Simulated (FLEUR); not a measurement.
## GdCo5: which magnetic order is lowest

Aim: find out whether GdCo5 carries moments, and which collinear order costs least.

Method: LDA (VWN) with U = 3.6 eV on Gd f; all-electron FLAPW, Dirac cores, scalar-relativistic bands, in FLEUR MaX-R8.1.

### 1. Set-up

The structure is hexagonal, space group P6/mmm (No. 191). Conventional cell: a = 4.960 Å, b = 4.960 Å, c = 3.989 Å, α = 90.00°, β = 90.00°, γ = 120.00°. Gd has 18 Co at 2.86 to 3.18 Å nearest. Nearest to Co lie 8 Co at 2.46 to 2.48 Å and 4 Gd at 3.18 Å. Co has 9 Co at 2.46 to 2.86 Å and 3 Gd at 2.86 Å nearest. Farther neighbours are not listed.

Coordinates:

```cif
data_structure
_symmetry_space_group_name_H-M 'P 1'
_symmetry_Int_Tables_number 1
_cell_length_a 4.9600
_cell_length_b 4.9600
_cell_length_c 3.9890
_cell_angle_alpha 90.000
_cell_angle_beta 90.000
_cell_angle_gamma 120.000
_cell_volume 84.99
loop_
_atom_site_label
_atom_site_type_symbol
_atom_site_fract_x
_atom_site_fract_y
_atom_site_fract_z
_atom_site_occupancy
Gd1 Gd 0.00000 0.00000 0.00000 1
Co2 Co 0.50000 0.00000 0.50000 1
Co3 Co 0.50000 0.50000 0.50000 1
Co4 Co 0.00000 0.50000 0.50000 1
Co5 Co 0.33333 0.66667 0.00000 1
Co6 Co 0.66667 0.33333 0.00000 1
```

### 2. Order 1, typed as ferro ++++++

The parallel start is the test of whether parallel moments hold. The U counters the self-interaction that shrinks the moments of a localised shell.

The file n_mmp_mat seeds the f occupations with whole cubic orbitals by Hund's first rule, so that the U acts from the first pass. inpgen writes inp.xml from crystal.txt; cutoffs, mixing, functional, smearing and local orbitals are then set in the file. The k list default-1 (kpts.xml, not shown) is a Γ-centred 8×8×8 mesh; where the ranks do not divide the number of points, some are split in two of half the weight.

Input file inp.xml:

```
<?xml version="1.0" encoding="UTF-8" standalone="no"?>
<fleurInput fleurInputVersion="0.39">
   <comment>
      GdCo5
   </comment>
   <calculationSetup>
      <cutoffs Kmax="3.63" Gmax="10.9" GmaxXC="10.9" numbands="0"/>
      <scfLoop itmax="130" minDistance="0.0001" maxIterBroyd="15" imix="Anderson" alpha="0.05" precondParam="0.0" spinf="2.0" sdNocoIR="T"/>
      <coreElectrons ctail="T" frcor="F" kcrel="0" coretail_lmax="0"/>
      <xcFunctional name="vwn" relativisticCorrections="F"/>
      <magnetism jspins="2"/>
      <soc l_soc="F" theta="0.0" phi="0.0" spav="F"/>
      <expertModes spex="0" secvar="F"/>
      <geometryOptimization l_f="F" forcealpha="1.0" forcemix="BFGS" epsdisp="0.00001" epsforce="0.00001"/>
      <ldaU l_linMix="F" mixParam="0.05" spinf="1.0"/>
   </calculationSetup>
   <cell>
      <bzIntegration valenceElectrons="103.0" mode="hist" fermiSmearingEnergy="0.00293995">
         <kPointListSelection listName="default-1"/>
         <xi:include xmlns:xi="http://www.w3.org/2001/XInclude" href="kpts.xml"> </xi:include>
      </bzIntegration>
      <xi:include xmlns:xi="http://www.w3.org/2001/XInclude" href="sym.xml"> </xi:include>
      <bulkLattice scale="1.0">
         <bravaisMatrix>
            <row-1>    9.3730415780537939     0.0000000000000000     0.0000000000000000</row-1>
            <row-2>   -4.6865207890268969     8.1172921173258903     0.0000000000000000</row-2>
            <row-3>    0.0000000000000000     0.0000000000000000     7.5381175110293990</row-3>
         </bravaisMatrix>
      </bulkLattice>
   </cell>
   <atomSpecies>
      <species name="Gadolinium7.001" element="Gd" atomicNumber="64">
         <mtSphere radius="2.8" gridPoints="925" logIncrement="0.014"/>
         <atomicCutoffs lmax="10" lnonsphr="8"/>
         <electronConfig flipSpins="F">
            <coreConfig>(1s1/2) (2s1/2) (2p1/2) (2p3/2) (3s1/2) (3p1/2) (3p3/2) (4s1/2) (3d3/2) (3d5/2) (4p1/2) (4p3/2) (4d3/2) (4d5/2)</coreConfig>
            <valenceConfig>(5s1/2) (5p1/2) (5p3/2) (6s1/2) (4f5/2) (4f7/2) (5d3/2) (5d5/2)</valenceConfig>
            <stateOccupation state="(4f5/2)" spinUp="2.5005" spinDown="0.4995"/>
            <stateOccupation state="(4f7/2)" spinUp="4.0" spinDown="0.0"/>
            <stateOccupation state="(5d3/2)" spinUp="0.4" spinDown="0.0"/>
            <stateOccupation state="(5d5/2)" spinUp="0.6" spinDown="0.0"/>
         </electronConfig>
         <energyParameters s="6" p="6" d="5" f="4"/>
         <ldaU l="3" U="3.6" J="0.0" l_amf="F"/>
         <lo type="SCLO" l="0" n="5" eDeriv="0"/>
         <lo type="SCLO" l="1" n="5" eDeriv="0"/>
      </species>
      <species name="Cobalt (Co2.000" element="Co" atomicNumber="27">
         <mtSphere radius="2.26" gridPoints="747" logIncrement="0.016"/>
         <atomicCutoffs lmax="8" lnonsphr="6"/>
         <electronConfig flipSpins="F">
            <coreConfig>(1s1/2) (2s1/2) (2p1/2) (2p3/2)</coreConfig>
            <valenceConfig>(3s1/2) (3p1/2) (3p3/2) (4s1/2) (3d3/2) (3d5/2)</valenceConfig>
            <stateOccupation state="(3d3/2)" spinUp="1.5" spinDown="1.3"/>
            <stateOccupation state="(3d5/2)" spinUp="3.0" spinDown="1.2"/>
         </electronConfig>
         <energyParameters s="4" p="4" d="3" f="4"/>
         <lo type="SCLO" l="0" n="3" eDeriv="0"/>
         <lo type="SCLO" l="1" n="3" eDeriv="0"/>
      </species>
   </atomSpecies>
   <atomGroups>
      <atomGroup species="Gadolinium7.001">
         <relPos label="                   1">.0000000000 .0000000000 .0000000000</relPos>
         <force calculate="T" relaxXYZ="TTT"/>
      </atomGroup>
      <atomGroup species="Cobalt (Co2.000">
         <relPos label="                   2">1.000/2.000 .0000000000 1.000/2.000</relPos>
         <relPos label="                   3">1.000/2.000 1.000/2.000 1.000/2.000</relPos>
         <relPos label="                   4">.0000000000 1.000/2.000 1.000/2.000</relPos>
         <force calculate="T" relaxXYZ="TTT"/>
      </atomGroup>
      <atomGroup species="Cobalt (Co2.000">
         <relPos label="                   5">1.000/3.000 -1.000/3.000 .0000000000</relPos>
         <relPos label="                   6">-1.000/3.000 1.000/3.000 .0000000000</relPos>
         <force calculate="T" relaxXYZ="TTT"/>
      </atomGroup>
   </atomGroups>
   <output dos="F" band="F" slice="F">
      <bandDOS minEnergy="-.5*Htr" maxEnergy="0.5*Htr" sigma="0.015" storeEVData="T"/>
      <plotting iplot="0" polar="F">
         <plot TwoD="T" vec1="  1.0  0.0  0.0" vec2="  0.0  1.0  0.0" vec3="  0.0  0.0  1.0" zero="  0.0  0.0  0.0" file="plot"/>
      </plotting>
      <moessbauerParams electricFieldGradient="F" isomerShift="F" coreHyperfine="F" valenceHyperfine="F"/>
   </output>
</fleurInput>
```

Input file crystal.txt:

```
GdCo5
&input film=F cartesian=F /
4.96000000002  0.00000000000  0.00000000000
-2.48000000001  4.29548600279  0.00000000000
0.00000000000  0.00000000000  3.98900000000
1.8897261246
1.0 1.0 1.0

6
64 0.00000000000  0.00000000000  0.00000000000 : 7.001
27 0.50000000000  0.00000000000  0.50000000000 : 2.000
27 0.50000000000  0.50000000000  0.50000000000 : 2.000
27 0.00000000000  0.50000000000  0.50000000000 : 2.000
27 0.33333333333  0.66666666667  0.00000000000 : 2.000
27 0.66666666667  0.33333333333  0.00000000000 : 2.000

&kpt div1=8 div2=8 div3=8 gamma=T /
```

Command:

```
$ OMP_NUM_THREADS=1 inpgen -f crystal.txt > inpgen.log  # inp.xml is then edited as shown
$ OMP_NUM_THREADS=1 mpirun -n 4 fleur_MPI > fleur.log
```

The program printed:

```text
Welcome to FLEUR        (www.flapw.de)
      MaX-Release 8.1          (www.max-centre.eu)

 ========== k-point set info ==========
 Selected k-point list: default-1
 k-point list type: mesh
 0 x 0 x 0
 Number of k points: 52

 ------------Calculation Setup---------------------------
 Number of MPI-tasks      :            4
 Number of PE/node        :            4
 Number of OMP-threads    :            1
 k-points in parallel     :            4
 pe's per k-point         :            1
 No of k-point loops      :           13
 Eigenvalue solver        :       lapack
 Number of basis functions:          524
 Approximate size of matrices (H+S) per k-point:         0.004 GB
 --------------------------------------------------------
 Iteration:     1   Distance:      20.39371322 me/bohr^3
 Iteration:     2   Distance:      19.12615758 me/bohr^3
 Iteration:     3   Distance:      17.86761319 me/bohr^3
 Iteration:     4   Distance:      14.63137078 me/bohr^3
 Iteration:     5   Distance:       7.77051388 me/bohr^3
 Iteration:     6   Distance:       4.73947385 me/bohr^3
 Iteration:     7   Distance:       3.13183390 me/bohr^3
 Iteration:     8   Distance:       1.88695525 me/bohr^3
 Iteration:     9   Distance:       1.19226738 me/bohr^3
 Iteration:    10   Distance:       0.99193095 me/bohr^3
 Iteration:    11   Distance:       0.80535708 me/bohr^3
 Iteration:    12   Distance:       0.33176241 me/bohr^3
 Iteration:    13   Distance:       0.18274990 me/bohr^3
 Iteration:    14   Distance:       0.09336110 me/bohr^3
 Iteration:    15   Distance:       0.04237600 me/bohr^3
 Iteration:    16   Distance:       0.04540960 me/bohr^3
 Iteration:    17   Distance:       0.04112430 me/bohr^3
 Iteration:    18   Distance:       0.04224667 me/bohr^3
 Iteration:    19   Distance:       0.02583089 me/bohr^3
 Iteration:    20   Distance:       0.01377449 me/bohr^3
 Iteration:    21   Distance:       0.00785685 me/bohr^3
 Iteration:    22   Distance:       0.00431390 me/bohr^3
 Iteration:    23   Distance:       0.00093737 me/bohr^3
 Iteration:    24   Distance:       0.00067083 me/bohr^3
 Iteration:    25   Distance:       0.00029891 me/bohr^3
 Iteration:    26   Distance:       0.00009992 me/bohr^3

 ********************************************************************
 Run finished successfully
 Stop message:
   all done
 ********************************************************************

--- out.xml (last complete iteration) ---
<iteration numberForCurrentRun="   26" overallNumber="   26">
         [... left out ...]
         <bandgap value="0.0028341320" units="eV"/>
         <sumValenceSingleParticleEnergies value="-77.8908124377" units="Htr"/>
         <FermiEnergy value="0.3261399794" units="Htr"/>
         <valenceDensity>
            <mtCharges spin="1">
               <mtCharge atomType="1" total="11.5116979" s="1.0995820" p="3.0002427" d="0.4282171" f="6.9763177"/>
               <mtCharge atomType="2" total="8.6957952" s="1.2131525" p="3.1643274" d="4.3040921" f="0.0107137"/>
               <mtCharge atomType="3" total="8.6963762" s="1.2160741" p="3.1587871" d="4.3082184" f="0.0100778"/>
            </mtCharges>
            <mtCharges spin="2">
               <mtCharge atomType="1" total="4.6293921" s="1.0990032" p="2.9907556" d="0.4594875" f="0.0740345"/>
               <mtCharge atomType="2" total="7.2380913" s="1.2177276" p="3.1806146" d="2.8271980" f="0.0097625"/>
               <mtCharge atomType="3" total="7.2498921" s="1.2117657" p="3.1748848" d="2.8511980" f="0.0095547"/>
            </mtCharges>
            <spinDependentCharge spin="1" total="58.4629829" interstitial="3.4711469" mtSpheres="54.9918360"/>
            <spinDependentCharge spin="2" total="44.5370171" interstitial="3.6935668" mtSpheres="40.8434502"/>
            <totalCharge value="103.0000000000"/>
         </valenceDensity>
         [... left out ...]
         <allElectronCharges>
            <spinDependentCharge spin="1" total="106.4629829" interstitial="3.4711516" mtSpheres="102.9918313"/>
            <spinDependentCharge spin="2" total="92.5370171" interstitial="3.6935728" mtSpheres="88.8434443"/>
            <totalCharge value="198.9999999946"/>
         </allElectronCharges>
         <magneticMomentsInMTSpheres units="muBohr">
            <globalMagMoment atomType="1" vec="0.00000   0.00000   6.88231"/>
            <localMagMoment atomType="1" vec="0.00000   0.00000   6.88231"/>
            <globalMagMoment atomType="2" vec="0.00000   0.00000   1.45770"/>
            <localMagMoment atomType="2" vec="0.00000   0.00000   1.45770"/>
            <globalMagMoment atomType="3" vec="0.00000   0.00000   1.44648"/>
            <localMagMoment atomType="3" vec="0.00000   0.00000   1.44648"/>
         </magneticMomentsInMTSpheres>
         <moessbauerParams unitsHFF="kG" unitsIS="e/bohr^3" unitsEFG="Htr/bohr^2">
         </moessbauerParams>
         <totalEnergy value="   -18228.8171798215" units="Htr">
            <sumOfEigenvalues value="   -10941.7642841039">
               <coreElectrons value="-10863.8734716662"/>
               <valenceElectrons value="-77.8908124377"/>
            </sumOfEigenvalues>
            <densityCoulombPotentialIntegral value="-29585.4609072512"/>
            <densityEffectivePotentialIntegral value="-30287.0167125281"/>
            <chargeDenXCDenIntegral value="-529.3877129979"/>
            <FockExchangeEnergyValence value="0.0000000000"/>
            <FockExchangeEnergyCore value="0.0000000000"/>
            <atomTypeDependentContributions atomType="1">
               <electronNucleiInteractionDifferentMTs value="13837.9790966178"/>
               <MadelungTerm value="-30.9209863597"/>
            </atomTypeDependentContributions>
            <atomTypeDependentContributions atomType="2">
               <electronNucleiInteractionDifferentMTs value="4997.9132198718"/>
               <MadelungTerm value="-32.1928691497"/>
            </atomTypeDependentContributions>
            <atomTypeDependentContributions atomType="3">
               <electronNucleiInteractionDifferentMTs value="3332.2739607813"/>
               <MadelungTerm value="-21.1312770917"/>
            </atomTypeDependentContributions>
            <dftUCorrection value="-0.4599682498"/>
            <tkbTimesEntropy value="0.0081509269"/>
            <freeEnergy value="-18228.8253307484"/>
            <extrapolationTo0K value="-18228.8212552849"/>
         </totalEnergy>
         <ldaUDensityMatrix>
            <densityMatrixFor spin="1" atomType="1" uIndex="1" l="3" U="3.60000000" J="0.00000000">
               (+0.99718,+0.00000) (+0.00000,+0.00000) (+0.00000,+0.00000) (+0.00000,+0.00000) (+0.00000,+0.00000) (+0.00000,+0.00000) (-0.00044,+0.00000)
               (+0.00000,+0.00000) (+0.99680,+0.00000) (+0.00000,+0.00000) (+0.00000,+0.00000) (+0.00000,+0.00000) (+0.00000,+0.00000) (+0.00000,+0.00000)
               (+0.00000,+0.00000) (+0.00000,+0.00000) (+0.99608,+0.00000) (+0.00000,+0.00000) (+0.00000,+0.00000) (+0.00000,+0.00000) (+0.00000,+0.00000)
               (+0.00000,+0.00000) (+0.00000,+0.00000) (+0.00000,+0.00000) (+0.99622,+0.00000) (+0.00000,+0.00000) (+0.00000,+0.00000) (+0.00000,+0.00000)
               (+0.00000,+0.00000) (+0.00000,+0.00000) (+0.00000,+0.00000) (+0.00000,+0.00000) (+0.99608,+0.00000) (+0.00000,+0.00000) (+0.00000,+0.00000)
               (+0.00000,+0.00000) (+0.00000,+0.00000) (+0.00000,+0.00000) (+0.00000,+0.00000) (+0.00000,+0.00000) (+0.99680,+0.00000) (+0.00000,+0.00000)
               (-0.00044,+0.00000) (+0.00000,+0.00000) (+0.00000,+0.00000) (+0.00000,+0.00000) (+0.00000,+0.00000) (+0.00000,+0.00000) (+0.99718,+0.00000)
            </densityMatrixFor>
            <densityMatrixFor spin="2" atomType="1" uIndex="1" l="3" U="3.60000000" J="0.00000000">
               (+0.01369,+0.00000) (+0.00000,+0.00000) (+0.00000,+0.00000) (+0.00000,+0.00000) (+0.00000,+0.00000) (+0.00000,+0.00000) (-0.00196,+0.00000)
               (+0.00000,+0.00000) (+0.01047,+0.00000) (+0.00000,+0.00000) (+0.00000,+0.00000) (+0.00000,+0.00000) (+0.00000,+0.00000) (+0.00000,+0.00000)
               (+0.00000,+0.00000) (+0.00000,+0.00000) (+0.00814,+0.00000) (+0.00000,+0.00000) (+0.00000,+0.00000) (+0.00000,+0.00000) (+0.00000,+0.00000)
               (+0.00000,+0.00000) (+0.00000,+0.00000) (+0.00000,+0.00000) (+0.00943,+0.00000) (+0.00000,+0.00000) (+0.00000,+0.00000) (+0.00000,+0.00000)
               (+0.00000,+0.00000) (+0.00000,+0.00000) (+0.00000,+0.00000) (+0.00000,+0.00000) (+0.00814,+0.00000) (+0.00000,+0.00000) (+0.00000,+0.00000)
               (+0.00000,+0.00000) (+0.00000,+0.00000) (+0.00000,+0.00000) (+0.00000,+0.00000) (+0.00000,+0.00000) (+0.01047,+0.00000) (+0.00000,+0.00000)
               (-0.00196,+0.00000) (+0.00000,+0.00000) (+0.00000,+0.00000) (+0.00000,+0.00000) (+0.00000,+0.00000) (+0.00000,+0.00000) (+0.01369,+0.00000)
            </densityMatrixFor>
         </ldaUDensityMatrix>
         <ldaUDensityMatrixConvergence>
            <distance spin="1" distance="0.000000"/>
            <distance spin="2" distance="0.000003"/>
         </ldaUDensityMatrixConvergence>
         <densityConvergence units="me/bohr^3">
            <chargeDensity spin="1" distance="0.0000397900"/>
            <chargeDensity spin="2" distance="0.0000825598"/>
            <overallChargeDensity distance="0.0000999150"/>
            <spinDensity distance="0.0000825573"/>
         </densityConvergence>
      </iteration>
```

The job ended after 48 s (4 MPI ranks of AMD EPYC 9R45, shared host; peak memory 0.37 GiB).

Spin moment in the muffin-tin sphere by atom:

```tsv
atom	spin moment in the muffin-tin sphere (μB)
Gd1	6.88
Co2	1.46
Co3	1.46
Co4	1.46
Co5	1.45
Co6	1.45
```

Numbers from this step:

| Item | Value |
| --- | --- |
| free energy | -496031.6069 eV |
| program's band gap on this mesh (in a metal only a level spacing) | 0.002834 eV |
| magnetization | 13.93 μB |
| final state | ferromagnetic |

After 26 cycles the largest moment stands at 6.88 μB.

[end of part 1 of 2]

[Logs and program files are shortened in this print: banners, set-up blocks, solver, clock and traceback lines can be left out without a mark of their own.]

[Logs are printed without paths, hosts, clocks, repeated set-up lines and the standing remarks that a program may print on its own settings, such as how far it seeks lower states.]

[Hosts, paths, dates, database ids (printed as entryN), source tags and the programs' standing remarks are cut or masked in the printed files.]

[Where a cell is said to come from a database of computed structures, the database is the Materials Project.]
